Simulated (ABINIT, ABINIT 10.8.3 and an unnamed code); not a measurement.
# Do two plane-wave codes agree on CaAlSiH (P3m1)?

Aim: repeat a many-body step on CaAlSiH (P3m1) in a second program.

Calculated with ABINIT 10.8.3 and the unnamed code; PBEsol and many-body steps on it, plane waves.

Most raw output is cut from this account.

## 1. Set-up

Symmetry: P3m1, No. 156, trigonal system. Conventional cell: a = 4.143 Å, b = 4.143 Å, c = 4.698 Å, α = 90.00°, β = 90.00°, γ = 120.00°. Nearest to Ca lie 3 H at 2.42 Å and 3 Si at 3.14 Å. Nearest to Al lie 1 H at 1.75 Å and 3 Si at 2.45 Å. Nearest to Si lie 3 Al at 2.45 Å and 3 Ca at 3.14 Å. Nearest to H lie 1 Al at 1.75 Å and 3 Ca at 2.42 Å. Farther neighbours are not listed.

The cell and positions are those that the Materials Project relaxed with its own functionals (PBE, PBE+U or r2SCAN), kept fixed.

## 2. Empty states on the mesh, 3×3×4 mesh, 130 bands

This step: ABINIT 10.8.3; DFT, PBEsol, plane waves, norm-conserving pseudopotentials.

The sums over transitions need many empty states on a uniform mesh; this step solves for them.

The input, run.abi:

```
acell 3*1.0 Angstrom
rprim 
  4.143280229474 0.000000000031 0.000000000000
  -2.071640114764 3.588185933707 0.000000000000
  0.000000000000 0.000000000000 4.698226000000
ntypat 4
znucl 20 13 14 1
natom 4
typat 1 2 3 4
xred 
  0.000000000000 0.000000000000 0.999921000000
  0.666666666667 0.333333333333 0.457112000000
  0.333333333333 0.666666666667 0.565892000000
  0.666666666667 0.333333333333 0.083775000000
pp_dirpath "pseudos"
pseudos "Ca.upf, Al.upf, Si.upf, H.upf"
ecut 32
ngkpt 3 3 4
nshiftk 1
shiftk 0 0 0
kptopt 1
chksymbreak 0
irdden 1
istwfk *1
nband 130
prtvol 0
optdriver 6
gwr_task "HDIAGO"
paral_kgb 0
occopt 1
indata_prefix "in"
outdata_prefix "out"
tmpdata_prefix "tmp"
```

Launch:

```sh
OMP_NUM_THREADS=1 mpirun -n 4 abinit run.abi > log
```

This step gave:

```yaml
gap: 0.5729 eV
k_of_the_valence_top: 0, 0, 0.5
k_of_the_conduction_bottom: -0.3333, 0, 0.25
least_direct_gap: 1.365 eV
k_points_computed: 10
lowest_point_of_the_top_converged_band_above_the_valence_top: 67.2175 eV
```

On this mesh the gap is 0.573 eV.

The density comes from a self-consistent run that is not shown.

## 3. Screening, 3×3×4 mesh, 55 bands, screening to 114.3 eV

The RPA dielectric matrix is built and inverted for each q.

This step: RPA screening on PBEsol, plane waves, norm-conserving pseudopotentials.

run.abi, as its differences from that of step 2:

```diff
@@ -22,10 +22,11 @@
 chksymbreak 0
-irdden 1
 istwfk *1
-nband 130
-prtvol 0
-optdriver 6
-gwr_task "HDIAGO"
-paral_kgb 0
 occopt 1
+irdwfk 1
+optdriver 3
+nband 55
+ecuteps 4.2
+inclvkb 2
+awtr 1
+symchi 1
 indata_prefix "in"
```

Numbers from this step:

* ε∞ with local fields, on this mesh, along the program's q direction: 21.41
* the same without local fields: 24.23
* plasma frequency: 18.85 eV
* plane waves in the screening matrix: 213

Local fields lower ε∞ by 12 %. On a Γ-centred mesh this coarse the value itself is usually too large, while a short band sum pulls it down.

## 4. ABINIT, norm-conserving, Godby-Needs plasmon pole

The self-energy is evaluated for the states that the input lists, and the levels follow from it, in one-shot runs by the linearised quasiparticle equation.

This step: G0W0 on PBEsol, plane waves, norm-conserving pseudopotentials.

run.abi, as its differences from that of step 3:

```diff
@@ -25,8 +25,19 @@
 irdwfk 1
-optdriver 3
+optdriver 4
 nband 55
+gwcalctyp 0
+ecutsigx 32
+symsigma 1
+nkptgw 3
+kptgw 
+  0.0000000000 0.0000000000 0.5000000000
+  -0.3333333333 0.0000000000 0.2500000000
+  0.0000000000 0.0000000000 0.0000000000
+bdgw 
+  7 11
+  8 11
+  8 12
 ecuteps 4.2
-inclvkb 2
-awtr 1
-symchi 1
+irdscr 1
+ppmodel 1
 indata_prefix "in"
```

Numbers from this step:

```yaml
g0w0_gap_on_the_points_computed: 1.195 eV
starting_gap_on_the_mesh: 0.5729 eV
k_of_the_valence_top: 0, 0, 0.5
k_of_the_conduction_bottom: -0.3333, 0, 0.25
z_at_the_valence_top: 0.765
z_at_the_conduction_bottom: 0.775
least_direct_g0w0_gap_on_the_computed_points: 2.253 eV
```

The gap on the mesh goes from 0.57 eV to 1.20 eV, a correction of +0.62 eV.

## 5. Screening, 3×3×4 mesh, 55 bands, screening to 114.3 eV

This step: RPA screening on PBEsol, plane waves, norm-conserving pseudopotentials.

run.abi, as its differences from that of step 4:

```diff
@@ -25,19 +25,14 @@
 irdwfk 1
-optdriver 4
+optdriver 3
 nband 55
-gwcalctyp 0
-ecutsigx 32
-symsigma 1
-nkptgw 3
-kptgw 
-  0.0000000000 0.0000000000 0.5000000000
-  -0.3333333333 0.0000000000 0.2500000000
-  0.0000000000 0.0000000000 0.0000000000
-bdgw 
-  7 11
-  8 11
-  8 12
 ecuteps 4.2
-irdscr 1
-ppmodel 1
+inclvkb 2
+awtr 1
+symchi 1
+gwcalctyp 2
+nfreqre 16
+freqremax 40 eV
+nfreqim 8
+spmeth 1
+nomegasf 120
 indata_prefix "in"
```

Numbers from this step:

```yaml
eps_infinity_with_local_fields_on_this_mesh_along_the_program_s_q_direction: 21.98
the_same_without_local_fields: 24.91
plasma_frequency: 18.85 eV
plane_waves_in_the_screening_matrix: 213
```

## 6. ABINIT, norm-conserving, contour deformation

This step: G0W0 on PBEsol, plane waves, norm-conserving pseudopotentials.

run.abi, as its differences from that of step 5:

```diff
@@ -25,14 +25,18 @@
 irdwfk 1
-optdriver 3
+optdriver 4
 nband 55
+gwcalctyp 2
+ecutsigx 32
+symsigma 1
+nkptgw 3
+kptgw 
+  0.0000000000 0.0000000000 0.5000000000
+  -0.3333333333 0.0000000000 0.2500000000
+  0.0000000000 0.0000000000 0.0000000000
+bdgw 
+  7 11
+  8 11
+  8 12
 ecuteps 4.2
-inclvkb 2
-awtr 1
-symchi 1
-gwcalctyp 2
-nfreqre 16
-freqremax 40 eV
-nfreqim 8
-spmeth 1
-nomegasf 120
+irdscr 1
 indata_prefix "in"
```

This step gave:

```yaml
g0w0_gap_on_the_points_computed: 1.195 eV
starting_gap_on_the_mesh: 0.5729 eV
k_of_the_valence_top: 0, 0, 0.5
k_of_the_conduction_bottom: -0.3333, 0, 0.25
z_at_the_valence_top: 0.745
z_at_the_conduction_bottom: 0.755
least_direct_g0w0_gap_on_the_computed_points: 2.226 eV
```

Against G0W0 in ABINIT (3×3×4 mesh, 55 bands, screening to 114.3 eV, Godby-Needs plasmon pole), the gap moves by +0.000 eV.

## 7. The unnamed code, norm-conserving, Godby-Needs plasmon pole

This step: unnamed code; G0W0 on PBEsol, plane waves, norm-conserving pseudopotentials.

G0W0 replaces the xc potential by the self-energy, built once from these orbitals. Only a window of levels is corrected, while the sums run over the empty bands that the input names.

The input, input.yaml:

```yaml
crystal:
  lattice:
    - [4.1432802295, 0.0, 0.0]
    - [-2.0716401148, 3.5881859337, 0.0]
    - [0.0, 0.0, 4.698226]
  atoms:
    - { symbol: Ca, position: [0.0, 0.0, 0.999921] }
    - { symbol: Al, position: [0.6666666667, 0.3333333333, 0.457112] }
    - { symbol: Si, position: [0.3333333333, 0.6666666667, 0.565892] }
    - { symbol: H, position: [0.6666666667, 0.3333333333, 0.083775] }
kpoints:
  mp_grid: { grid: [3, 3, 4] }
hamiltonian:
  xc: pbesol
  pseudopotentials: { kind: nc, accuracy: standard }
scf:
  occupations: { method: fixed }
gw:
  n_empty_bands: 46
  ecut_chi: 114.29
  qp_bands: [v2, c2]
  qp_kpoints: [[0.0, 0.0, 0.5], [-0.3333333333333, 0.0, 0.25], [0.0, 0.0, 0.0]]
  screening: { model: godby_needs }
  pair_densities: pseudo
  plasmon_pole_fit_frequency: 18.8502
basis:
  ecutwfc: 870.76
```

Launch:

```sh
dft run input.yaml --threads 4 --pin off --max-ram 7372MiB --backend cpu --events-out ev --progress --plain --runs-dir out
```

The job ended after 5.1 s (4 threads; peak memory 0.61 GiB).

Numbers from this step:

```
G0W0 gap on the points computed : 1.146 eV
starting gap on the mesh        : 0.5578 eV
Z at the valence top            : 0.7598
Z at the conduction bottom      : 0.7707
k of the valence top            : 0, 0, -0.5
k of the conduction bottom      : 0, 0.3333, 0.25
gap by the linearised equation  : 1.147 eV
```

Against G0W0 in ABINIT (3×3×4 mesh, 55 bands, screening to 114.3 eV, Godby-Needs plasmon pole), the gap moves by −0.049 eV.

## 8. The unnamed code, PAW, contour deformation

This step: G0W0 on PBEsol, plane waves, PAW.

input.yaml, the sections that differ from step 7:

```yaml
hamiltonian:
  xc: pbesol
gw:
  n_empty_bands: 46
  ecut_chi: 114.29
  qp_bands: [v2, c2]
  qp_kpoints: [[0.0, 0.0, 0.5], [-0.3333333333333, 0.0, 0.25], [0.0, 0.0, 0.0]]
  screening: { model: contour_deformation }
# crystal, kpoints, scf: as in step 7
# basis: removed
```

Run time: 3.5 s. Hardware: 4 threads; peak memory 0.49 GiB.

Numbers from this step:

```yaml
g0w0_gap_on_the_points_computed: 1.158 eV
starting_gap_on_the_mesh: 0.5588 eV
z_at_the_valence_top: 0.7454
z_at_the_conduction_bottom: 0.7550
k_of_the_valence_top: 0, 0, -0.5
k_of_the_conduction_bottom: 0, 0.3333, 0.25
gap_by_the_linearised_equation: 1.163 eV
```

Against G0W0 in ABINIT (3×3×4 mesh, 55 bands, screening to 114.3 eV, contour deformation), the gap moves by −0.037 eV.

## 9. The unnamed code, norm-conserving, contour deformation

This step: G0W0 on PBEsol, plane waves, norm-conserving pseudopotentials.

input.yaml, as its differences from that of step 8:

```diff
@@ -14,2 +14,3 @@
   xc: pbesol
+  pseudopotentials: { kind: nc, accuracy: standard }
 scf:
@@ -22 +23,4 @@
   screening: { model: contour_deformation }
+  pair_densities: pseudo
+basis:
+  ecutwfc: 870.76
```

Elapsed: 5 s, on 4 threads; peak memory 0.6 GiB.

This step gave:

| Quantity | Value |
| --- | --- |
| G0W0 gap on the points computed | 1.159 eV |
| starting gap on the mesh | 0.5578 eV |
| k of the valence top | 0, 0, -0.5 |
| k of the conduction bottom | 0, 0.3333, 0.25 |
| gap by the linearised equation | 1.163 eV |

Against G0W0 in ABINIT (3×3×4 mesh, 55 bands, screening to 114.3 eV, contour deformation), the gap moves by −0.036 eV.

## 10. The runs together

Times are wall times on the hardware named with each run, good to a factor of about two.

```tsv
run	mesh	bands	screening cutoff (eV)	DFT gap (eV)	gap on the mesh (eV)	direct (eV)	ε∞ used	time
ABINIT, norm-conserving, Godby-Needs plasmon pole	3×3×4	55	114.3	0.573	1.195	2.253	21.41	-
ABINIT, norm-conserving, contour deformation	3×3×4	55	114.3	0.573	1.195	2.226	21.98	-
unnamed code, norm-conserving, Godby-Needs plasmon pole	3×3×4	55	114.29	0.558	1.146	-	23.24	5.1 s
unnamed code, PAW, contour deformation	3×3×4	55	114.29	0.559	1.158	-	23.22	3.5 s
unnamed code, norm-conserving, contour deformation	3×3×4	55	114.29	0.558	1.159	-	23.24	5 s
```

## 11. Summary of results

```json
{"ABINIT, norm-conserving, Godby-Needs plasmon pole": "1.195 eV", "ABINIT, norm-conserving, contour deformation": "1.195 eV", "unnamed code, norm-conserving, Godby-Needs plasmon pole": "1.146 eV", "unnamed code, PAW, contour deformation": "1.158 eV", "unnamed code, norm-conserving, contour deformation": "1.159 eV", "known limits": "not at the basis limit; coarse k mesh"}
```

**Reading.** The unnamed code, norm-conserving, Godby-Needs plasmon pole lies −0.049 eV from ABINIT, norm-conserving, Godby-Needs plasmon pole; the starts differ by −0.015 eV and the shifts by −0.034 eV. The unnamed code, PAW, contour deformation lies −0.037 eV from ABINIT, norm-conserving, contour deformation; the starts differ by −0.014 eV and the shifts by −0.023 eV. The unnamed code solves the quasiparticle equation for its root while ABINIT linearises it; linearised, the unnamed code gives 1.163 eV, −0.032 eV from ABINIT. The unnamed code, norm-conserving, contour deformation lies −0.036 eV from ABINIT, norm-conserving, contour deformation; the starts differ by −0.015 eV and the shifts by −0.021 eV. Rows with PAW differ in potentials and in the treatment of core-valence exchange; only pairs with norm-conserving files and the same frequency model test the programs themselves. The unnamed code builds its density on the GW mesh itself and its time holds the whole chain; ABINIT read a density from a denser mesh. Bands and cutoff are finite, so the gap is not at the basis limit. The miss can reach some tenths of an eV and take either sign; the mesh is an error of its own. In the G0W0 runs levels were corrected at 3 k points alone, so a gap called «on the mesh» is the least over those, and an edge elsewhere would be missed. A denser mesh or path gives a starting gap of 0.29 eV: the GW mesh misses a band edge, so its gaps are not the fundamental one. The 3×3×4 mesh is coarse for this cell (its supercell is 12 Å along the shortest edge). The RPA ε∞ on it, from the PBEsol start, is 14.33 and 27.70; such meshes misread the long-range screening, most where the gap is narrow.

[Paths, hosts, dates, memory and timing lines, banners, echoed tables and standing remarks are left out of the program output.]

[Logs are printed without paths, hosts, clocks, repeated set-up lines and the standing remarks that a program may print on its own settings, such as how far it seeks lower states.]

[Runs of the session that timed out or met a known fault of the program may be left out.]

[Hosts, paths, dates, database ids (printed as entryN), source tags and the programs' standing remarks are cut or masked in the printed files.]

[G0W0 gaps are taken among the corrected bands and points alone; a level outside them can change the order at an edge.]

[Where the unnamed code stands beside ABINIT at settings called matched, ABINIT's density can come from a denser mesh and the files from another edition; pairs whose starting gaps differed by over 0.03 eV were left out, so agreement reads better than it is.]
